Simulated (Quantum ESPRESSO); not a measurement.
# Energy-loss spectra of CuI (Marshite) at finite momentum, part 2 of 2

What would EELS show for CuI (Marshite) at finite q? The cell comes from an older database entry, whose edges can differ from later determinations, mostly by under a per cent.

Quantum ESPRESSO 7.5; DFT, PBE, plane waves with norm-conserving potentials (PseudoDojo), scalar-relativistic, Liouville-Lanczos linear response at finite momentum transfer.

So far. Step 2 (Ground state): There is a gap, 1.09 eV on this mesh (points off the mesh can give less).

The database entry behind the starting cell differs from later determinations by our own check (about 0.15 % long (mineral sample)), so it need not match the best structure at ambient conditions.

In doubt: a PseudoDojo file used here is known to give poor structures and forces, which bears on pressures, cells, forces and phonons.

## (4) Loss function, TDDFT (continued)

|q| = 0.30 Å⁻¹. The momentum lies along (1.00, 0.00, 0.00); sum at mesh points, not converged in k. Loss function −Im 1/ε(q,E), q = 0.30 Å⁻¹ against energy loss; read off at these points:

```tsv
energy loss (eV)	loss function −Im 1/ε(q,E), q = 0.30 Å⁻¹
0.0	0
1.0	0.00199
2.0	0.00416
3.0	0.00676
4.0	0.0102
5.0	0.0157
6.0	0.0277
7.0	0.101
8.0	0.227
9.0	0.320
10.0	0.410
11.0	0.509
12.0	0.627
13.0	0.772
14.0	0.952
15.0	1.16
16.0	1.38
17.0	1.55
17.8	1.59
18.0	1.58
19.0	1.47
20.0	1.27
21.0	1.05
22.0	0.864
23.0	0.716
24.0	0.605
25.0	0.523
26.0	0.461
27.0	0.414
28.0	0.376
29.0	0.343
30.0	0.313
31.0	0.286
32.0	0.262
33.0	0.240
34.0	0.221
35.0	0.205
36.0	0.191
37.0	0.180
38.0	0.170
39.0	0.161
40.0	0.153
```

The loss function −Im 1/ε(q,E), q = 0.30 Å⁻¹ has its highest peak at 17.8 eV.

## (5) Loss function, RPA

The inverse dielectric function at finite momentum is what electrons and inelastic X-rays measure.

Contents of eels.in:

```
&lr_input
  prefix = 'x'
  outdir = './tmp'
  restart = .false.
/
&lr_control
  calculator = 'lanczos'
  itermax = 300
  q1 = 0.2047
  q2 = 0.0
  q3 = 0.0
  approximation = 'RPA_with_CLFE'
  pseudo_hermitian = .true.
/
```

Contents of spectrum.in:

```
&lr_input
  prefix = 'x'
  outdir = './tmp'
  eels = .true.
  itermax0 = 300
  itermax = 20000
  extrapolation = 'osc'
  epsil = 0.02205
  units = 1
  start = 0.0
  end = 40
  increment = 0.08
/
```

Run with:

```console
mpirun -n 4 turbo_eels.x -nk 4 -in eels.in
turbo_spectrum.x -in spectrum.in
```

Log:

```text
[banner, memory and clock lines left out]

     IMPORTANT: XC functional enforced from input :
     Exchange-correlation= PBE
                           (   1   4   3   4   0   0   0)
     Any further DFT definition will be discarded

     G-vector sticks info

     I. Timrov, N. Vast, R. Gebauer, and S. Baroni,
     Electron energy loss and inelastic x-ray scattering cross sections
     from time-dependent density-functional perturbation theory
     Phys. Rev. B 88, 064301 (2013); ibid. 91, 139901 (2015).

     I. Timrov, N. Vast, R. Gebauer, and S. Baroni,
[...]
Lanczos iteration:    299
     alpha(00000299)=  0.000000
     beta (00000299)= 48.625747
     gamma(00000299)= 48.625747
     z1=       1  0.000000000000000E+00  0.000000000000000E+00

     Lanczos iteration:    300
     alpha(00000300)=  0.000000
     beta (00000300)= 49.073821
     gamma(00000300)= 49.073821
     z1=       1 -0.682044486068147E-02 -0.544271116890982E-13
     End of Lanczos iterations

     Finished linear response calculation...

                                        0.00s GPU  (     150 calls)
                                        0.00s GPU  (    2850 calls)

     US routines

     EELS routines
                                        0.00s GPU  (     150 calls)
```

Run time: 5.7 min. Hardware: 4 MPI ranks of Arm Neoverse V2, shared host; peak memory 0.31 GiB.

Numbers from this step:

```
f-sum rule violated by                                    : 60.66 %
centre of weight of the strongest loss peak in the window : 17.71 eV
```

|q| = 0.30 Å⁻¹. The momentum lies along (1.00, 0.00, 0.00); sum at mesh points, not converged in k. Loss function −Im 1/ε(q,E), q = 0.30 Å⁻¹ against energy loss; read off at these points:

```tsv
energy loss (eV)	loss function −Im 1/ε(q,E), q = 0.30 Å⁻¹
0	0
2	0.00410
4	0.0101
6	0.0274
8	0.232
10	0.416
12	0.625
14	0.930
16	1.32
18	1.49
20	1.20
22	0.835
24	0.598
26	0.468
28	0.392
30	0.334
32	0.281
34	0.236
36	0.201
38	0.176
40	0.156
```

The centre of weight of the strongest loss peak goes from 17.8 to 17.7 eV, at about the same cost.

## (6) Outcome

| Item | Value |
| --- | --- |
| centre of weight of the strongest loss peak in the window (loss function, TDDFT, q = 0.30 per Å) | 17.8 eV |
| centre of weight of the strongest loss peak in the window (loss function, RPA, q = 0.30 per Å) | 17.7 eV |

In words: The centre of weight of the loss peak changes by under 1 % in “loss function, RPA”. At q = 0.30 Å⁻¹ the loss function has distinct maxima near 17.8 eV. Heights and fine structure depend on the k-mesh and the broadening typed, and on the length of the Lanczos chain. Spin-orbit coupling is left out although heavy atoms are present. The window ends at 40 eV, and stronger loss can lie above it. Excitons are missing, and the PBE gap shifts the onset of loss.

[Machine, clock, banner and «Message from routine» lines are left out of the logs.]

[Logs are printed without paths, hosts, clocks, repeated set-up lines and the standing remarks that a program may print on its own settings, such as how far it seeks lower states.]

[Hosts, paths, dates, database ids (printed as entryN), source tags and the programs' standing remarks are cut or masked in the printed files.]
